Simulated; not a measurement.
# Bands by layer and vacuum level of the (100) face of K2S (18-atom slab), part 2 of 3

Aim: the bands that angle-resolved photoemission would see on the (100) face of K2S (18-atom slab), and the vacuum level.

DFT, PBEsol, plane-wave PAW, default files, scalar-relativistic.

So far, gap on the k-mesh (eV): step 2 (the crystal that the slab is cut from) 2.29.

## 4. Layer-resolved bands, DOS and potential (continued)

Peaks of A(k,E) at the labelled points: for each region the eleven nearest the zero at most, each over 6 % of that point's highest, and the highest may be left out; weight and spread sum the levels within three half widths or 0.3 eV, so near peaks share levels. Peaks of the spectral function, the first 40 of 189 rows:

```
point  weight on  E (eV)  A (1/eV)  weight near the peak  rms spread of levels (eV)
(½,0)      total   -2.14     4.033                     1                          0
(½,0)      total   -1.68     7.243                     2                          0
(½,0)      total   -1.16     9.029                     3                      0.055
(½,0)      total   -0.76        11                     5                      0.121
(½,0)      total   -0.52     9.629                     6                       0.16
(½,0)      total   -0.12     10.14                     5                       0.14
(½,0)      total    0.98     3.729                     1                          0
(½,0)      total    1.52     4.456                     2                      0.109
(½,0)      total    1.74     5.229                     4                      0.182
(½,0)      total    1.94     7.618                     3                      0.103
(½,0)      total    2.28     4.226                     1                          0
(½,0)        top   -0.52       3.5                 1.173                      0.097
(½,0)        top   -0.12     4.197                 2.114                      0.094
(½,0)        top    0.04     4.204                 2.113                      0.094
(½,0)        top    3.66     0.615                 0.186                          0
(½,0)        top    5.24     3.259                 1.016                      0.006
(½,0)     middle   -1.68     1.065                 0.267                          0
(½,0)     middle   -1.14     4.578                 1.351                      0.014
(½,0)     middle   -0.74     4.673                 1.584                      0.071
(½,0)     middle   -0.38     1.625                 0.526                      0.095
(½,0)     middle     2.3     0.288                 0.049                          0
(½,0)     middle     2.8     2.921                 0.892                          0
(½,0)     middle    3.16     1.116                 0.276                          0
(½,0)     middle     4.1     0.425                 0.093                          0
(½,0)     middle     4.8     3.217                 1.042                      0.043
(½,0)     middle    5.26      2.81                 0.802                      0.026
(½,0)     bottom   -2.58      5.78                 1.773                          0
(½,0)     bottom   -2.14     2.852                 0.799                          0
(½,0)     bottom    -1.7     0.481                 0.086                          0
(½,0)     bottom    0.98     3.146                 0.912                          0
(½,0)     bottom    1.52     3.984                 1.896                      0.109
(½,0)     bottom    1.74     4.721                 3.824                      0.181
(½,0)     bottom    1.94     6.905                 2.883                      0.103
(½,0)     bottom     3.6     5.399                 1.628                          0
(½,0)     bottom     4.1     2.642                 0.685                          0
(½,0)     bottom    4.56      2.83                 0.932                       0.11
(½,0)     bottom     4.9     5.829                 2.044                      0.059
    Γ      total   -2.24     6.911                     2                          0
    Γ      total   -1.84      4.23                     1                          0
    Γ      total   -1.34     10.27                     3                      0.019
```

The DOS has structure finer than the step of the table below, so its rows give means over 1 eV, whole bins alone (the curve runs from -30.0 to 5.42 eV). Peaks (eV: height): total -15.5: 32.7, -14.2: 30.2, -13.2: 33.9, -12.2: 30.1; S 3p -2.4: 9.73, -1.6: 11.2, -0.5: 20.1, -0.1: 26.7; K 3p -15.5: 32.4, -14.2: 29.8, -13.2: 33.3, -12.2: 29.7; S 3s -11.5: 6.73, -10.7: 6.89, -10.1: 6.67, -9.7: 10.3; K 4s 2.6: 2.58, 4.1: 3.17, 4.8: 4.88, 5.2: 4.61.

* holds the states left over by the projection beside any projected weight of its own. Table of DOS by E, zero at the Fermi level; means over each step; values in states/eV/cell:

```
E (eV)  total     S 3p    K 3p     S 3s     K 4s    K 4p*   K 3s
   -29   9.49   0.0171  2.6e-4   8.6e-4   0.0936        0   9.38
   -28  0.689  0.00159       0   1.0e-4  0.00665        0  0.681
   -27      0        0       0        0        0        0      0
   -26      0        0       0        0        0        0      0
   -25      0        0       0        0        0        0      0
   -24      0        0       0        0        0        0      0
   -23      0        0       0        0        0        0      0
   -22      0        0       0        0        0        0      0
   -21      0        0       0        0        0        0      0
   -20      0        0       0        0        0        0      0
   -19      0        0       0        0        0        0      0
   -18      0        0       0        0        0        0      0
   -17      0        0       0        0        0        0      0
   -16   5.09  0.00992    5.04   0.0152   0.0237        0      0
   -15   7.40   0.0146    7.35   0.0183   0.0244        0      0
   -14   16.9   0.0742    16.6    0.132    0.106        0      0
   -13   31.1    0.135    30.5    0.241    0.173        0      0
   -12   12.7   0.0643    11.4     1.07    0.134  0.00374      0
   -11   2.67   4.5e-4  0.0568     2.34    0.192   0.0753      0
   -10   6.33   9.6e-4       0     5.50    0.448    0.384      0
    -9   1.87   2.5e-4       0     1.65   0.0939    0.126      0
    -8      0        0       0        0        0        0      0
    -7      0        0       0        0        0        0      0
    -6      0        0       0        0        0        0      0
    -5      0        0       0        0        0        0      0
    -4      0        0       0        0        0        0      0
    -3   2.29     1.86       0  0.00740    0.355   0.0689      0
    -2   7.20     6.29       0   0.0213    0.645    0.250      0
    -1   14.9     13.0       0   0.0572     1.36    0.540      0
     0   13.2     11.3       0   0.0345     1.23    0.581      0
     1   2.47   0.0955       0   0.0224     1.01     1.35      0
     2   3.48    0.146       0   0.0979     1.21     2.03      0
     3   9.48    0.442       0    0.197     2.32     6.53      0
     4   12.8    0.452       0    0.183     2.74     9.42      0
```

This run's widths, added to any smearing of the DOS itself: Gaussian 0.15 eV, Lorentzian 0.05 eV plus 0.08 an eV of depth. Intensity against binding energy, zero at the Fermi level; values in % of the maximum within 13 eV:

```
binding energy (eV)  21.2 eV  100 eV  1486.7 eV  5414.7 eV
                 -1    0.457   0.530      0.793      0.948
                  0     60.8    62.3       31.9       17.1
                  1     15.0    6.20       16.7       14.2
                  2     3.22    1.49       4.47       4.38
                  3    0.996   0.692       2.10       2.49
                  4    0.161   0.451       1.34       1.87
                  5   0.0765   0.529       1.59       2.31
                  6   0.0460   0.707       2.13       3.19
                  7   0.0311    1.07       3.20       5.00
                  8   0.0225    2.02       6.02       10.2
                  9        -    7.41       22.3       42.9
                 10        -    11.8       40.0       83.6
                 11        -    10.6       29.3       45.8
                 12        -    44.6       80.1       66.6
                 13        -    26.7       92.0       79.1
                 14        -    10.5       54.0       49.6
                 15        -    5.63       31.6       29.8
                 16        -    3.38       19.4       18.9
                 17        -    1.49       7.30       7.96
                 18        -   0.933       4.23       5.35
                 19        -   0.693       3.11       4.59
                 20        -   0.578       2.65       4.53
                 21        -   0.531       2.54       4.94
                 22        -   0.535       2.69       5.81
                 23        -   0.596       3.14       7.33
                 24        -   0.738       4.02       9.94
                 25        -    1.03       5.72       14.6
                 26        -    1.68       9.25       24.1
                 27        -    3.29       17.7       46.0
                 28        -    7.25       38.4        100
                 29        -    8.71       56.3        156
```

Maxima picked by a test of local sharpness, so broad peaks and shoulders can be missing; peaks within 0.45 eV of a curve's cut are left out. Valence peaks, by row:

```
photon energy (eV)  binding energy (eV)  height (% of the maximum within 13 eV)  main shell  its share (%)
              21.2                  2.4                                   6.452        S 3p          99.32
              21.2                  0.1                                     100        S 3p           99.9
               100                28.65                                   9.309        K 3s          98.81
               100                12.25                                   51.88        K 3p          96.86
               100                  9.6                                   16.58        S 3s          85.85
               100                  0.1                                     100        S 3p          99.64
              1487                   29                                   56.34        K 3s          99.44
              1487                12.45                                     100        K 3p          94.66
              1487                  9.6                                   49.13        S 3s          88.78
              1487                  2.4                                   8.473        S 3p          84.17
              1487                 0.45                                   33.47        S 3p          91.58
              1487                  0.1                                   52.83        S 3p          97.24
              5415                29.15                                   157.3        K 3s          99.77
              5415                 12.7                                   80.96        K 3p          86.51
              5415                 9.65                                     100        S 3s          94.85
              5415                 2.45                                   8.165        S 3p          63.42
              5415                  0.5                                   23.63        S 3p          72.36
              5415                 0.15                                   28.35        S 3p          88.06
```

From the Fermi level. Table of planar mean, electrostatic potential by z:

```
z (Å)  planar mean, electrostatic potential (eV)
    0                                       4.20
    1                                       3.13
    2                                       2.70
    3                                       2.67
    4                                       2.50
    5                                       1.81
    6                                     -0.618
    7                                      -7.65
    8                                     -0.237
    9                                      -1.01
   10                                      -1.57
   11                                      -5.16
   12                                      0.288
   13                                      0.254
   14                                      -3.79
   15                                      -1.54
   16                                      0.119
   17                                       1.68
   18                                      -5.23
   19                                       1.09
   20                                      0.688
   21                                     0.0728
   22                                      -3.72
   23                                      0.998
   24                                       2.10
   25                                      -2.67
   26                                      -1.55
   27                                       1.76
   28                                       5.99
   29                                       6.35
   30                                       6.37
   31                                       6.37
   32                                       6.37
   33                                       5.62
   34                                       4.55
```

The intensity has structure finer than the step of the table below, so its rows give means over 2 eV, whole bins alone (the curve runs from -30.0 to 1.43 eV). Peaks (eV: height): S K-beta -0.6: 99.9; S K-beta, E along x -0.6: 98.6; S K-beta, E along y -0.6: 98.6; S K-beta, E along z -0.6: 98.2; S L2,3 -9.8: 99.9.

Shapes are the site's partial DOS without matrix elements, which overweights lines from ligand s bands. Intensity against emission energy less the core level's binding energy, zero at the Fermi level; means over each step; values in % of the unpolarised maximum:

```
emission energy less the core level's binding energy (eV)  S K-beta  S K-beta, E along x  S K-beta, E along y  S K-beta, E along z  S L2,3
                                                      -28    0.0769               0.0794               0.0794               0.0704   0.137
                                                      -26    0.0623               0.0629               0.0629               0.0594   0.170
                                                      -24    0.0664               0.0663               0.0663               0.0645   0.224
                                                      -22    0.0791               0.0788               0.0788               0.0772   0.311
                                                      -20     0.101                0.100                0.100               0.0984   0.465
                                                      -18     0.143                0.143                0.143                0.140   0.790
                                                      -16     0.281                0.282                0.282                0.275    1.85
                                                      -14     0.651                0.658                0.658                0.630    6.10
                                                      -12     0.684                0.709                0.709                0.627    29.4
                                                      -10     0.472                0.474                0.474                0.456    80.2
                                                       -8     0.689                0.685                0.685                0.678    16.3
                                                       -6      1.45                 1.44                 1.44                 1.43    2.54
                                                       -4      7.22                 7.18                 7.18                 7.22    1.11
                                                       -2      52.9                 52.9                 52.9                 52.4    1.21
                                                        0      63.7                 62.1                 62.1                 61.8    1.17
```

Window up to 5.4 eV; the window's lower edge cuts through K 3s, whose entries are artefacts of the cut. Shell moments, by row:

```
element  shell  occupied states an atom  centre of occupied part (eV)  rms width of occupied part (eV)  centre up to the window's top (eV)  rms width up to the window's top (eV)
      S     3s                    1.848                        -10.23                            1.354                              -9.401                                  3.542
      S     3p                    5.184                        -1.173                            1.658                             -0.8908                                  1.902
      K     3s                    1.312                        -29.26                           0.4653                              -29.26                                 0.4653
      K     4s                   0.3669                        -4.937                            6.586                               1.176                                  5.265
      K     3p                     5.91                        -13.54                            1.072                              -13.54                                  1.072
      K    4p*                   0.1566                        -3.766                            4.165                               3.664                                  2.243
```

The broadened DOS, unweighted empty DOS by E, zero at the Fermi level; read off at these points:

```
E (eV)  broadened DOS, unweighted empty DOS (states/eV/cell)
 -0.93                                                2.5e-4
 -0.72                                               0.00862
 -0.53                                                 0.131
 -0.33                                                 0.883
 -0.12                                                  2.70
 -0.03                                                  3.55
  0.07                                                  3.89
  0.28                                                  2.95
  0.47                                                  1.72
  0.68                                                  1.56
  0.88                                                  2.22
  1.07                                                  3.04
  1.27                                                  3.20
  1.48                                                  2.89
  1.68                                                  3.02
  1.88                                                  3.27
  1.98                                                  3.28
  2.17                                                  3.66
  2.38                                                  5.01
  2.58                                                  6.64
  2.77                                                  7.98
  2.98                                                  9.46
  3.17                                                  10.8
  3.38                                                  11.4
  3.58                                                  12.0
  3.77                                                  12.6
  3.98                                                  13.0
  4.17                                                  13.1
  4.38                                                  13.6
  4.58                                                  15.8
  4.78                                                  19.2
```

Recipe: projected DOS times atomic cross section and asymmetry factor (linear light, 30° from the polarisation), occupied states only, Fermi edge at 300 K, a Lorentzian width of 0.05 eV growing by 0.08 eV per eV of binding energy, and a resolution of 0.15 eV. Each atom is damped by exp[−depth/(λ cos θ)], θ = 60° from the normal, λ from the universal curve. Curves are cut 10 eV under the photon energy, above any shell that the free atom's threshold puts out of reach, or at the lower edge of the window: 8.7 eV at 21.2 eV, 30 eV at 100 eV, 30 eV at 1486.7 eV and 30 eV at 5414.7 eV. A star in tables and legends marks shells that hold the states left over by the projection (0.7 % of the filled ones), a stand-in for orbitals that the files don't project on. Matrix elements of the solid and inelastic losses aren't modelled, nor non-dipole terms, which matter above 3 keV.

Share of each shell in the spectrum's area (%), by photon energy:

```
shell  21.2 eV  100 eV  1486.7 eV  5414.7 eV
 S 3s      0.0    10.9       14.6       22.5
 S 3p     99.6    26.0        7.8        3.0
 K 3s      0.0    12.5       26.5       47.7
 K 3p      0.0    50.4       50.7       25.9
```

The window's lower edge cuts through K 3s, so the shares at energies that reach it are artefacts of the cut.

Run time: 3.9 min on 4 threads of Arm Neoverse V1, shared host (SCF, states at listed k-points and DOS, PBEsol, K2S, 18 atoms, k-mesh 8×8×1, cutoff 420 eV).

(Continued in part 3 of 3.)

[Logs are printed without paths, hosts, clocks, repeated set-up lines and the standing remarks that a program may print on its own settings, such as how far it seeks lower states.]

[Hosts, paths, dates, database ids (printed as entryN), source tags and the programs' standing remarks are cut or masked in the printed files.]

[Maps of the electrostatic potential energy from the program leave out the sawtooth potential of an applied field or a dipole correction, so their vacuum need not be flat; work functions include it.]
